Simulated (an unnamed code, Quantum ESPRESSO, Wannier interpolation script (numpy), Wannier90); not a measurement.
# Do two codes agree on the Hall response of NbW?, part 2 of 2

Aim: run one cell of NbW through two programs and see how far the Hall conductivities agree.

unnamed code, and Quantum ESPRESSO with Wannier90; PBE, plane waves, spinors with spin–orbit coupling; Wannier interpolation.

So far. Step 4 (Berry-phase sums): On the meshes from coarse to fine the spin Hall component z:xy at 100 K reads -615, -609 and -613 (hbar/e) S/cm. The last step changes it by under 1 %, so at the Fermi energy the sum has settled for this model. Step 5 (SCF on spinors, Quantum ESPRESSO): The run, held to time reversal, converged; its Fermi energy lies at 19.84 eV on this program's zero.

## (9) Interpolation on dense meshes

Level of this step: Wannier interpolation of PBE plane-wave DFT on spinors with spin-orbit coupling, PseudoDojo norm-conserving fully relativistic potentials; rigid bands, intrinsic parts (Wannier interpolation script (numpy)).

The same sums are made on Wannier90's model.

A script takes Wannier90's subspace and gauge as they are, with no iterations of its own, and reads the exact spin matrices. Pairs of states closer than 0.02 eV are damped in the spin and orbital sums (the key broadening serves the optics alone). Meshes are rounded to multiples of the Wannier mesh, and the results are averaged over the point group, which imposes its zeros and equalities. The key l_leaves_out drops the listed p shells from the orbital operator. 

The input, berry.in:

```
seed = w
model = wannier90
reduce_mesh = true
fermi_energy = 19.83975
temperature = 100
threads = 2
electrons = 11
meshes = 20 20 12  40 40 24  60 60 36
outer_window = 12.05 60.29
frozen_window = 12.05 22.84
l_leaves_out = 2 5  # p shells of the metals
broadening = 0.1
```

Run with:

```bash
$ python berry.py berry.in
```

Output:

```text
Wannier interpolation of Berry-phase quantities

 bands 74, functions 36, k-points 75 (5 5 3), neighbours 8
 states in the outer window: 68 to 72; frozen: 10 to 18
 subspace: Omega_I = 34.0138 A^2 [...]; least singular value of the projections 3.81e-02; [...]; share on the trial orbitals 0.9568
 total spread 40.3507 A^2
   n      centre (A)                     spread (A^2)
   1   -0.8925    0.0000   -0.0001     1.1848
   2    0.0001   -0.7489   -0.6009     1.1048
   3    0.0000    0.7485    0.6007     1.1038
   4    0.0001    0.7495    0.6009     1.1067
   5    0.8926    0.0000    0.0001     1.1857
   6    0.8923    0.0000   -0.0001     1.1888
[...]
sums are averaged over 16 operations of the point group (8 with time reversal)
 Fermi level of the model for 11 electrons at 100 K: 19.8253 eV (-14 meV from the typed one)
 model ready after 9 s

 anomalous Hall conductivity at the Fermi level (S/cm)
   mesh            T = 0: yz          zx          xy    |  T: yz          zx          xy       seconds   points summed
   20   20   12          0.0         0.0         0.0  |         0.0         0.0         0.0       7.0      4800
   40   40   24          0.0         0.0         0.0  |         0.0         0.0         0.0      11.6      7875
   60   60   36          0.0         0.0         0.0  |         0.0         0.0         0.0      32.8     22575
 mesh 20 20 12: spin Hall z:xy x:yz y:zx    -639.1    -607.3    -674.9; orbital    4475.0    4481.7    4432.4; Nernst   0.000   0.000   0.000
 mesh 40 40 24: spin Hall z:xy x:yz y:zx    -627.5    -583.3    -707.1; orbital    4522.9    4454.1    4441.7; Nernst   0.000   0.000   0.000
 mesh 60 60 36: spin Hall z:xy x:yz y:zx    -605.5    -558.2    -706.8; orbital    4525.9    4472.3    4438.4; Nernst   0.000   0.000   0.000
 largest part removed by the averaging on the shifted mesh 20 20 12 (noise of model and mesh): ahc 9, shc 52, ohc 35

 at the Fermi level, T = 100 K: states below 11.001, density of states 1.148 /eV a cell
[...]
plasma energies xx yy zz (eV):    7.838    7.976    7.643
[...]
spin Hall conductivity ((hbar/e) S/cm); rows current, columns field
   x         0.0        0.0        0.0
             0.0        0.0     -558.2
             0.0      607.7        0.0
   y         0.0        0.0      801.2
             0.0        0.0        0.0
          -706.8        0.0        0.0
   z         0.0     -605.5        0.0
           718.7        0.0        0.0
             0.0        0.0        0.0
 orbital (atom-centred) Hall conductivity ((hbar/e) S/cm); rows current, columns field
   x         0.0        0.0        0.0
             0.0        0.0     4472.3
             0.0    -4572.7        0.0
   y         0.0        0.0    -4121.1
             0.0        0.0        0.0
          4438.4        0.0        0.0
   z         0.0     4525.9        0.0
         -4496.9        0.0        0.0
             0.0        0.0        0.0
[...]
done after 60 s
```

The job ended after 61 s (2 threads of Arm Neoverse V1, shared host; peak memory 0.45 GiB).

The model follows the run's bands within 1.5 eV of the Fermi energy to 30 meV r.m.s. and 137 meV at worst, inside the 50 and 400 meV that were set as limits.

On the meshes from coarse to fine the spin Hall component z:xy at 100 K reads -639, -628 and -606 (hbar/e) S/cm. The last step changes it by about 4 %, in the same direction as the step before and not much less, so it is still drifting.

## (10) Side by side

Potentials: PAW in the unnamed code, norm-conserving in Quantum ESPRESSO. Cutoffs 420 and 952.4 eV, self-consistent meshes 8×8×5 and 8×8×5, smearing 0.05 and 0.05 eV.

```csv
quantity,unnamed code,Quantum ESPRESSO
spin Hall conductivity ((hbar/e) S/cm),-613,-606
"miss along the path near the Fermi energy, r.m.s. (eV)",0.03026,0.0298
```

The runs together, line z:xy. Spin Hall conductivity, z:xy against shift of the Fermi energy, zero at the neutral filling; values in (hbar/e) S/cm:

| shift of the Fermi energy (eV) | unnamed code | Quantum ESPRESSO |
| --- | --- | --- |
| -1.50 | -646 | -792 |
| -1.40 | -868 | -970 |
| -1.30 | -987 | -920 |
| -1.20 | -1141 | -980 |
| -1.10 | -1099 | -1125 |
| -1.00 | -445 | -447 |
| -0.90 | -174 | -151 |
| -0.80 | -144 | -140 |
| -0.65 | -277 | -353 |
| -0.55 | -489 | -471 |
| -0.45 | -366 | -361 |
| -0.35 | -316 | -278 |
| -0.25 | -358 | -314 |
| -0.15 | -586 | -454 |
| -0.05 | -531 | -478 |
| 0.00 | -613 | -606 |
| 0.05 | -694 | -698 |
| 0.15 | -789 | -775 |
| 0.25 | -777 | -754 |
| 0.35 | -629 | -563 |
| 0.45 | -533 | -557 |
| 0.55 | -476 | -525 |
| 0.65 | -552 | -568 |
| 0.80 | -532 | -537 |
| 0.90 | -485 | -488 |
| 1.00 | -422 | -438 |
| 1.10 | -363 | -358 |
| 1.20 | -281 | -290 |
| 1.30 | -47.2 | -79.1 |
| 1.40 | 254 | 246 |
| 1.50 | 94.8 | 158 |

## (11) By hand

The volume an atom is 16.91 Å³, and its cube root, d = 2.57 Å, serves as a length scale. One conductance quantum over that length gives (e²/h)/d = 3.874×10⁻⁵ S / 2.57×10⁻⁸ cm = 1507 S/cm. The computed -606 (ħ/e) × S/cm is -0.40 of that. For a sample with a resistivity of 50 μΩ cm (σ = 2×10⁴ S/cm, a value assumed for the example) the spin Hall angle, θ = (2e/ħ) σ_s/σ, would be 2 × -606/20000 = -6.1 %; authors who leave out the factor 2 quote half of that.

## (12) Outcome

* spin Hall conductivity, the unnamed code: -613 (hbar/e) S/cm
* spin Hall conductivity, Quantum ESPRESSO: -606 (hbar/e) S/cm

The spin Hall conductivities, -613 and -606, differ by 1.1 % of the larger, which lies inside the last mesh step of the sums (22), so no difference between the programs is shown. Along the transition series the intrinsic spin Hall conductivity tends to be negative up to about seven s and d electrons an atom and positive beyond, following the sign of L·S. This crystal has 5.5, and its sign follows the trend. Over the scan the two curves (z:xy) lie furthest apart at a shift of -1.20 eV (-1141 against -980), which is 14 % of the larger curve's peak. Both models are summed by one script on like meshes, so this tests the states and the Wannier functions, not the sum. The spin operators differ too: projected for the unnamed code, exact for Quantum ESPRESSO. postw90, at 0 K, on coarse meshes and at the typed Fermi energy, gives a spin Hall component z:xy of -574 on 15×15×9; sums at 0 K on such meshes scatter, so these are rough checks. The orbital Hall values in the logs, 4206 and 4526, use the same shells but different trial orbitals. Only the intrinsic part is computed; wherever there are carriers, scattering adds side-jump and skew parts of either sign. The cell comes from a database of computed structures and need not be a phase that has been made.

[Logs and program files are shortened in this print: banners, set-up blocks, solver, clock and traceback lines can be left out without a mark of their own.]

[Logs are printed without paths, hosts, clocks, repeated set-up lines and the standing remarks that a program may print on its own settings, such as how far it seeks lower states.]

[Hosts, paths, dates, database ids (printed as entryN), source tags and the programs' standing remarks are cut or masked in the printed files.]

[Where a cell is said to come from a database of computed structures, the database is the Materials Project.]

[Lattice constants of own cells that a recipe calls measured were typed without a cited source.]

[This study's Quantum ESPRESSO runs used version 7.5.]
